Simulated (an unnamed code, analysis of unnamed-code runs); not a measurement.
# BaMg2Sb2(101): segregation of Ca_Mg, part 2 of 3

How does the energy of Ca_Mg change with depth under the (101) face of BaMg2Sb2? Model: a cell of 40 host atoms with 1 Mg taken out and 1 Ca put in, a symmetric slab with vacuum.

unnamed code; plane-wave PAW DFT, PBEsol and LDA; a slab with vacuum, neutral defects.

So far. Step 2 (The clean slab): On a dense mesh the slab's energy differs by 65 meV an atom, so the supercells take one more k-point along each vector. Step 3 (Does the supercell reconstruct?): Atoms end at most 0.11 Å from the small cell's positions, with the small cell's period kept: the change of k-points moves them, and the defects are built on these positions.

## 4. The defect, layer by layer

Level of this step: plane-wave PAW DFT, PBEsol, periodic cell with vacuum; relaxation of a neutral defect in a slab (unnamed code).

Each layer's defect is relaxed from random displacements. Layer 1 is shown in full.

layer1_M0.relax/input.yaml

```yaml
crystal:
  lattice:
    - [9.597078, 0.0, 0.0]
    - [2.39927, 9.198171, 0.0]
    - [0.0, 0.0, 27.0]
  atoms:
    - { symbol: Ba, position: [0.32275524, 0.95973636, 0.43422167] }
    - { symbol: Ba, position: [0.12969609, 0.7317608, 0.30196835] }
    - { symbol: Ba, position: [0.21276625, 0.39998496, 0.69821936] }
    - { symbol: Ba, position: [0.019677, 0.17207372, 0.56596245] }
    - { symbol: Mg, position: [0.46129552, 0.40567168, 0.29567091] }
    - { symbol: Mg, position: [0.16296665, 0.59860264, 0.44007124] }
    - { symbol: Mg, position: [0.26542064, 0.18927751, 0.30709251] }
    - { symbol: Mg, position: [0.48147477, 0.32501343, 0.42336382] }
    - { symbol: Mg, position: [0.36099573, 0.80673404, 0.57685336] }
    - { symbol: Mg, position: [0.07699614, -0.05743225, 0.69316834] }
    - { symbol: Mg, position: [0.17942884, 0.53316758, 0.5600979] }
    - { symbol: Mg, position: [0.38112917, 0.72610592, 0.70452442] }
    - { symbol: Sb, position: [0.04012714, 0.09048304, 0.35141513] }
    - { symbol: Sb, position: [0.2347828, 0.3116662, 0.48392513] }
    - { symbol: Sb, position: [0.20936701, 0.41370815, 0.24196873] }
    - { symbol: Sb, position: [0.40882975, 0.61522338, 0.38018277] }
    - { symbol: Sb, position: [0.43361718, 0.51650986, 0.61999991] }
    - { symbol: Sb, position: [0.1331688, 0.71795818, 0.75820751] }
    - { symbol: Sb, position: [0.10763049, 0.82012498, 0.51625922] }
    - { symbol: Sb, position: [0.30229296, 0.04123484, 0.64876782] }
    - { symbol: Ba, position: [0.82279155, 0.95969689, 0.43422805] }
    - { symbol: Ba, position: [0.62964087, 0.73182795, 0.30198789] }
    - { symbol: Ba, position: [0.71278185, 0.40000866, 0.69821818] }
    - { symbol: Ba, position: [0.51966855, 0.17205832, 0.5659672] }
    - { symbol: Mg, position: [0.96129997, 0.40568859, 0.2955774] }
    - { symbol: Mg, position: [0.66303123, 0.5985736, 0.44007949] }
    - { symbol: Mg, position: [0.76543647, 0.18930498, 0.30704799] }
    - { symbol: Mg, position: [0.98144358, 0.32499564, 0.42331792] }
    - { symbol: Mg, position: [0.8609929, 0.80677619, 0.57685957] }
    - { symbol: Ca, position: [0.5769927, -0.05743353, 0.6931355] }
    - { symbol: Mg, position: [0.67946574, 0.53319325, 0.56009543] }
    - { symbol: Mg, position: [0.88112775, 0.72613431, 0.70454492] }
    - { symbol: Sb, position: [0.54016216, 0.09055767, 0.35143883] }
    - { symbol: Sb, position: [0.73483722, 0.31164695, 0.48392961] }
    - { symbol: Sb, position: [0.70920929, 0.41382931, 0.24196423] }
    - { symbol: Sb, position: [0.90883996, 0.61519108, 0.38015183] }
    - { symbol: Sb, position: [0.93361931, 0.51654988, 0.62000955] }
    - { symbol: Sb, position: [0.63313475, 0.71800058, 0.75819789] }
    - { symbol: Sb, position: [0.60763823, 0.82013888, 0.51625427] }
    - { symbol: Sb, position: [0.80231315, 0.04128178, 0.64877586] }
basis:
  ecutwfc: 420
  xc_grid: 2
hamiltonian:
  xc: pbesol
kpoints:
  mp_grid: { grid: [2, 3, 1] }
scf:
  occupations: { method: fermi_dirac, width: 0.01 }
  max_iter: 80
output:
  forces: true
relax:
  f_tol: 0.03
  max_steps: 90
  random_displacement: { amplitude: 0.05, seed: 4426 }
```

Started as:

```bash
$ dft run input.yaml --threads 8 --pin off --max-ram 18841MiB --backend cpu --events-out ev --progress --plain --runs-dir out
```

Numbers of over 12 decimals in the logs are rounded to 6 here.

What it wrote:

```text
[...]
Crystal: 40 atoms, lattice volume = 2383.440 Å³
Basis set: ecut = 420 eV, 46513 PW (Γ), exchange–correlation on 144×128×384 points (8 copies of the dense FFT grid, shifted against one another)
Bands: 288, of which v1, the nominal top of the filled ones, is band 240 counted from 1 (239 counted from 0)
Symmetry: 1 space group operations
k-points: 4 of 6 (time reversal used)
[...]
SCF iter   1: F=—  HF=-179927.960861 eV  |F-HF|=—  |Δ(HF+E_count)|=         —  Δρ=2.22e-3  dr2=4.44e-1  ethr=1.77e-3  ⟨swp⟩=10.2  Hψ=5597  notcnv=0  defer=110
[...]
SCF iter   7: F=-179927.888972 eV  HF=-179927.888967 eV  |F-HF|=4.96e-6  |Δ(HF+E_count)|=   2.04e-5  Δρ=1.95e-5  dr2=1.88e-5  ethr=4.69e-9  ⟨swp⟩=3.5  Hψ=4980  notcnv=0
SCF 1 converged in 7 iterations: F = -179927.888972 eV  dr2 = 1.88e-5
[...]
relax step   1: F+E_penalty+E_count = -179927.88897207 eV  Δ(F+E_penalty+E_count) = +0.000e0 eV  max|allowed force component| = 1.410e0 eV/Å  Δτ_max = 0.0000 Å  (7 SCF iters, dr2 threshold 2.25e-5 eV, accepted)
[...]
relax step   2: F+E_penalty+E_count = -179928.41375822 eV  Δ(F+E_penalty+E_count) = -5.248e-1 eV  max|allowed force component| = 4.047e-1 eV/Å  Δτ_max = 0.1951 Å  (7 SCF iters, dr2 threshold 1.00e-4 eV, accepted)
[...]
relax step   4: F+E_penalty+E_count = -179928.60666111 eV  Δ(F+E_penalty+E_count) = -7.376e-2 eV  max|allowed force component| = 2.236e-1 eV/Å  Δτ_max = 0.1951 Å  (7 SCF iters, dr2 threshold 6.48e-6 eV, accepted)
[...]
relax step   6: F+E_penalty+E_count = -179928.66991536 eV  Δ(F+E_penalty+E_count) = -1.492e-2 eV  max|allowed force component| = 3.273e-2 eV/Å  Δτ_max = 0.1233 Å  (7 SCF iters, dr2 threshold 9.25e-6 eV, accepted)
[...]
relax step   7: F+E_penalty+E_count = -179928.67065321 eV  Δ(F+E_penalty+E_count) = -7.378e-4 eV  max|allowed force component| = 8.075e-3 eV/Å  Δτ_max = 0.0237 Å  (7 SCF iters, accepted)
SCF converged after 7 iterations
Free energy (F): -179928.670653 eV
[...]
Internal energy: -179928.670653 eV  (E = F + TS)
E sigma→0 (E₀):  -179928.670653 eV
Fermi energy:    2.134160 eV
[...]
--- Forces (eV/Å), atoms counted from 1 ---
  atom   1  Ba     0.00161889    -0.00000774    -0.00185806
  atom   2  Ba     0.00003518    -0.00290737     0.00088088
  atom   3  Ba     0.00008605    -0.00071765     0.00271199
  atom   4  Ba    -0.00179177     0.00052597     0.00041610
  atom   5  Mg    -0.00042889    -0.00250987    -0.00112861
  atom   6  Mg    -0.00014479    -0.00149220    -0.00239905
  atom   7  Mg    -0.00000435     0.00807522     0.00398109
  atom   8  Mg    -0.00098587     0.00050638    -0.00115496
  atom   9  Mg    -0.00087530    -0.00199458     0.00155560
  atom  10  Mg     0.00011208    -0.00691892    -0.00611903
  atom  11  Mg     0.00159691    -0.00055456    -0.00022388
  atom  12  Mg    -0.00532016    -0.00128946    -0.00130600
  atom  13  Sb     0.00107251    -0.00260254    -0.00314379
  atom  14  Sb    -0.00102927    -0.00026393     0.00047509
[...]
atom  36  Sb     0.00015643     0.00147650     0.00325951
  atom  37  Sb    -0.00156947    -0.00114117     0.00069716
  atom  38  Sb     0.00193508    -0.00121940    -0.00105590
  atom  39  Sb     0.00021054    -0.00011976     0.00153698
  atom  40  Sb    -0.00302824     0.00463419     0.00017434
  max |Σ_I F_I| component: 7.43e-5 eV/Å
--- Relaxed structure (7 steps of the walk, 7 accepted, 0 SCFs on fresh bases) ---
  F+E_penalty+E_count = -179928.67065321 eV   max|allowed force component| = 8.075e-3 eV/Å
  atoms:
    - { symbol: Ba, position: [0.323276, 0.959331, 0.433430] }
    - { symbol: Ba, position: [0.130441, 0.730760, 0.301516] }
    - { symbol: Ba, position: [0.207636, 0.405459, 0.695805] }
    - { symbol: Ba, position: [0.021283, 0.169487, 0.566283] }
    - { symbol: Mg, position: [0.462015, 0.404678, 0.295160] }
    - { symbol: Mg, position: [0.163820, 0.598151, 0.439791] }
    - { symbol: Mg, position: [0.266509, 0.187464, 0.305955] }
    - { symbol: Mg, position: [0.482348, 0.323474, 0.422896] }
    - { symbol: Mg, position: [0.362934, 0.807962, 0.577491] }
    - { symbol: Mg, position: [0.077828, -0.056609, 0.692174] }
    - { symbol: Mg, position: [0.181411, 0.533774, 0.558750] }
    - { symbol: Mg, position: [0.386467, 0.723254, 0.703728] }
    - { symbol: Sb, position: [0.040855, 0.089923, 0.350606] }
    - { symbol: Sb, position: [0.235752, 0.310319, 0.483504] }
    - { symbol: Sb, position: [0.209949, 0.413235, 0.241351] }
    - { symbol: Sb, position: [0.409530, 0.614017, 0.379712] }
    - { symbol: Sb, position: [0.434705, 0.515780, 0.618775] }
    - { symbol: Sb, position: [0.132595, 0.718029, 0.756401] }
    - { symbol: Sb, position: [0.108862, 0.821264, 0.515962] }
    - { symbol: Sb, position: [0.305099, 0.040505, 0.650849] }
    - { symbol: Ba, position: [0.823708, 0.959115, 0.433561] }
    - { symbol: Ba, position: [0.630526, 0.730871, 0.301549] }
    - { symbol: Ba, position: [0.720312, 0.393573, 0.693926] }
    - { symbol: Ba, position: [0.520183, 0.170140, 0.565785] }
    - { symbol: Mg, position: [0.962293, 0.404603, 0.295234] }
    - { symbol: Mg, position: [0.663710, 0.597464, 0.439455] }
    - { symbol: Mg, position: [0.766300, 0.187945, 0.306192] }
    - { symbol: Mg, position: [0.982407, 0.323555, 0.422989] }
    - { symbol: Mg, position: [0.859965, 0.807557, 0.575981] }
    - { symbol: Ca, position: [0.566105, -0.015276, 0.720180] }
    - { symbol: Mg, position: [0.678807, 0.533608, 0.558483] }
    - { symbol: Mg, position: [0.876969, 0.726284, 0.702550] }
    - { symbol: Sb, position: [0.540926, 0.089752, 0.350613] }
    - { symbol: Sb, position: [0.735748, 0.309819, 0.483475] }
    - { symbol: Sb, position: [0.710054, 0.413349, 0.241467] }
    - { symbol: Sb, position: [0.909875, 0.614059, 0.379810] }
    - { symbol: Sb, position: [0.934024, 0.517885, 0.617245] }
    - { symbol: Sb, position: [0.640916, 0.691182, 0.760112] }
    - { symbol: Sb, position: [0.607274, 0.820651, 0.515160] }
    - { symbol: Sb, position: [0.801505, 0.034969, 0.650212] }
```

Elapsed: 5.1 min, on 8 threads of Arm Neoverse V1, shared host; peak memory 9.2 GiB; 40 min of CPU time.

Relaxation path:

| step | energy less that of the first step (eV) | largest force component (eV/Å) |
| --- | --- | --- |
| 1 | 0.0000 | 1.4097 |
| 2 | -0.5248 | 0.4047 |
| 3 | -0.6439 | 0.2805 |
| 4 | -0.7177 | 0.2236 |
| 5 | -0.7660 | 0.1466 |
| 6 | -0.7809 | 0.0327 |
| 7 | -0.7817 | 0.0081 |

The atoms that moved most (Å, from the sites as typed, ahead of the random displacement, the mean shift of all atoms taken out):

| atom | dx | dy | dz | length |
| --- | --- | --- | --- | --- |
| Ca30 | -0.009 | 0.391 | 0.730 | 0.828 |
| Sb38 | 0.005 | -0.243 | 0.051 | 0.249 |
| Ba23 | 0.051 | -0.056 | -0.116 | 0.139 |
| Ba3 | -0.042 | 0.054 | -0.065 | 0.094 |
| Sb37 | 0.002 | 0.016 | -0.075 | 0.077 |
| Sb40 | -0.028 | -0.055 | 0.039 | 0.073 |
| Mg32 | -0.045 | 0.005 | -0.054 | 0.071 |
| Sb20 | 0.020 | -0.003 | 0.056 | 0.059 |

The relaxed structure:

```xyz
40
Lattice="9.5971 0.0000 0.0000 2.3993 9.1982 0.0000 0.0000 0.0000 27.0000" Properties=species:S:1:pos:R:3
Ba    5.4042    8.8241   11.7026
Ba    3.0051    6.7217    8.1409
Ba    2.9655    3.7295   18.7867
Ba    0.6109    1.5590   15.2896
Mg    5.4049    3.7223    7.9693
Mg    3.0073    5.5019   11.8744
Mg    3.0075    1.7243    8.2608
Mg    5.4052    2.9754   11.4182
Mg    5.4216    7.4318   15.5923
Mg    0.6111   -0.5207   18.6887
Mg    3.0217    4.9097   15.0862
Mg    5.4442    6.6526   19.0007
Sb    0.6078    0.8271    9.4664
Sb    3.0071    2.8544   13.0546
Sb    3.0064    3.8010    6.5165
Sb    5.4035    5.6478   10.2522
Sb    5.4094    4.7442   16.7069
Sb    2.9953    6.6046   20.4228
Sb    3.0152    7.5541   13.9310
Sb    3.0252    0.3726   17.5729
Ba   10.2064    8.8221   11.7062
Ba    7.8048    6.7227    8.1418
Ba    7.8572    3.6201   18.7360
Ba    5.4005    1.5650   15.2762
Mg   10.2060    3.7216    7.9713
Mg    7.8032    5.4956   11.8653
Mg    7.8052    1.7287    8.2672
Mg   10.2045    2.9761   11.4207
Mg   10.1907    7.4280   15.5515
Ca    5.3963   -0.1405   19.4448
Mg    7.7948    4.9082   15.0790
Mg   10.1589    6.6805   18.9689
Sb    5.4067    0.8256    9.4666
Sb    7.8044    2.8498   13.0538
Sb    7.8062    3.8021    6.5196
Sb   10.2054    5.6482   10.2549
Sb   10.2064    4.7636   16.6656
Sb    7.8093    6.3576   20.5230
Sb    7.7970    7.5485   13.9093
Sb    7.7760    0.3217   17.5557
```

Neighbours of Ca30 at the end:

| atom | distance (Å) |
| --- | --- |
| Sb38 | 2.907 |
| Sb20 | 3.064 |
| Sb40 | 3.073 |
| Mg32 | 3.386 |
| Mg12 | 3.393 |
| Ba24 | 4.504 |
| Ba23 | 4.550 |
| Ba3 | 4.617 |

All relaxations:

| layer | depth (Å) | moment (μB) | outcome | structures computed | largest displacement from the input (Å) | time |
| --- | --- | --- | --- | --- | --- | --- |
| 1 | 1.76 | 0 | converged | 7 | 0.83 | 5.1 min |
| 2 | 4.90 | 0 | converged | 5 | 0.24 | 3.4 min |

The relaxation ends 20 meV an atom lower than the displaced start, with a largest force component of 0.0081 eV/Å.

## 5. Energies and states

Single points on the relaxed structures give the energies, all at one sampling, and show where the defect's states lie.

layer2_M0.point.pbesol/input.yaml

```yaml
crystal:
  lattice:
    - [9.597078, 0.0, 0.0]
    - [2.39927, 9.198171, 0.0]
    - [0.0, 0.0, 27.0]
  atoms:
    - { symbol: Ba, position: [0.32246396, 0.95864788, 0.43242673] }
    - { symbol: Ba, position: [0.13072258, 0.72907245, 0.3007532] }
[... 6 atom lines left out ...]
    - { symbol: Ca, position: [0.36019497, 0.80762013, 0.58110852] }
[... 7 atom lines left out ...]
    - { symbol: Sb, position: [0.4368316, 0.50387562, 0.62336259] }
[... 1 atom line left out ...]
    - { symbol: Sb, position: [0.10209696, 0.81799329, 0.51432711] }
    - { symbol: Sb, position: [0.29732149, 0.06148575, 0.65429712] }
[... 10 atom lines left out ...]
    - { symbol: Mg, position: [0.68046521, 0.53138422, 0.56040718] }
[... 7 atom lines left out ...]
    - { symbol: Sb, position: [0.61351018, 0.81805372, 0.51411228] }
    - { symbol: Sb, position: [0.80257507, 0.03882822, 0.64934781] }
basis:
  ecutwfc: 420
  xc_grid: 2
hamiltonian:
  xc: pbesol
kpoints:
  mp_grid: { grid: [2, 3, 1] }
scf:
  occupations: { method: fermi_dirac, width: 0.01 }
  max_iter: 80
output:
  forces: true
  eigenvalues: true
  eigenstates: { localisation: true }
  populations: true
checkpoint:
  write: "../layer2_M0.point.pbesol.run"
  compress: false
  write_wavefunctions: false
  write_every: 100000
```

What it wrote:

```text
[...]
Crystal: 40 atoms, lattice volume = 2383.440 Å³
Basis set: ecut = 420 eV, 46513 PW (Γ), exchange–correlation on 144×128×384 points (8 copies of the dense FFT grid, shifted against one another)
Bands: 288, of which v1, the nominal top of the filled ones, is band 240 counted from 1 (239 counted from 0)
Symmetry: 1 space group operations
[...]
k-points: 4 of 6 (time reversal used)
[...]
SCF iter   1: F=—  HF=-179928.922874 eV  |F-HF|=—  |Δ(HF+E_count)|=         —  Δρ=2.23e-3  dr2=4.62e-1  ethr=1.77e-3  ⟨swp⟩=10.5  Hψ=5668  notcnv=0  defer=109
[...]
SCF iter  10: F=-179928.851041 eV  HF=-179928.851041 eV  |F-HF|=2.05e-8  |Δ(HF+E_count)|=   2.32e-7  Δρ=1.08e-6  dr2=6.19e-8  ethr=2.08e-11  ⟨swp⟩=21.8  Hψ=7897  notcnv=0
SCF 1 converged in 10 iterations: F = -179928.851041 eV  dr2 = 6.19e-8
[...]
SCF converged after 10 iterations
Free energy (F): -179928.851041 eV
[...]
Internal energy: -179928.851041 eV  (E = F + TS)
E sigma→0 (E₀):  -179928.851041 eV
Fermi energy:    2.101499 eV
[...]
--- Forces (eV/Å), atoms counted from 1 ---
  atom   1  Ba     0.00501234    -0.00325439     0.01216884
  atom   2  Ba     0.00253219     0.00342908     0.00309355
  [... 6 atoms left out ...]
  atom   9  Ca     0.00351745    -0.01135174    -0.00074873
  [... 1 atom left out ...]
  atom  11  Mg     0.00151918     0.01185439    -0.01167969
  atom  12  Mg     0.00094615     0.00187274     0.02582328
  [... 4 atoms left out ...]
  atom  17  Sb    -0.00506344     0.00670836    -0.01140470
  [... 1 atom left out ...]
  atom  19  Sb     0.00027146     0.00216781    -0.00475939
  atom  20  Sb     0.00187312     0.00068660     0.00926501
  [... 3 atoms left out ...]
  atom  24  Ba     0.01392969    -0.00736465    -0.00916631
  [... 6 atoms left out ...]
  atom  31  Mg    -0.00151579     0.00502360    -0.01761148
  [... 7 atoms left out ...]
  atom  39  Sb     0.00000472    -0.00324401     0.00061018
  [... 1 atom left out ...]
  max |Σ_I F_I| component: 7.54e-5 eV/Å
--- Band table (eV) ---
[...]
[... further k-points left out ...]
--- Löwdin populations: 40 sites ---
  site symbol       q [e]
     0     Ba      8.4618
     1     Ba      8.4094
  [... 6 atoms left out ...]
     8     Ca      8.5633
  [... 1 atom left out ...]
    10     Mg      8.7429
    11     Mg      8.8197
  [... 4 atoms left out ...]
    16     Sb     16.7000
  [... 1 atom left out ...]
    18     Sb     16.7176
    19     Sb     16.7143
  [... 3 atoms left out ...]
    23     Ba      8.4634
  [... 6 atoms left out ...]
    30     Mg      8.7427
  [... 7 atoms left out ...]
    38     Sb     16.7180
  [... 1 atom left out ...]
  spilling = 0.012775 (of n_electrons = 480.000000)
```

Elapsed: 90 s, on 8 threads; peak memory 9.3 GiB.

In the SCF lines HF is the Harris–Foulkes energy and dr2 the Hartree energy of the density residual, in eV; the loop may stop once dr2 is under the threshold and the program's other checks hold. Hψ counts applications of the Hamiltonian.

(Part 2 of 3 ends here.)

[Logs are printed without paths, hosts, clocks, repeated set-up lines and the standing remarks that a program may print on its own settings, such as how far it seeks lower states.]

[Hosts, paths, dates, database ids (printed as entryN), source tags and the programs' standing remarks are cut or masked in the printed files.]

[Maps of the electrostatic potential energy from the unnamed code leave out the sawtooth potential of an applied field or a dipole correction, so their vacuum need not be flat.]
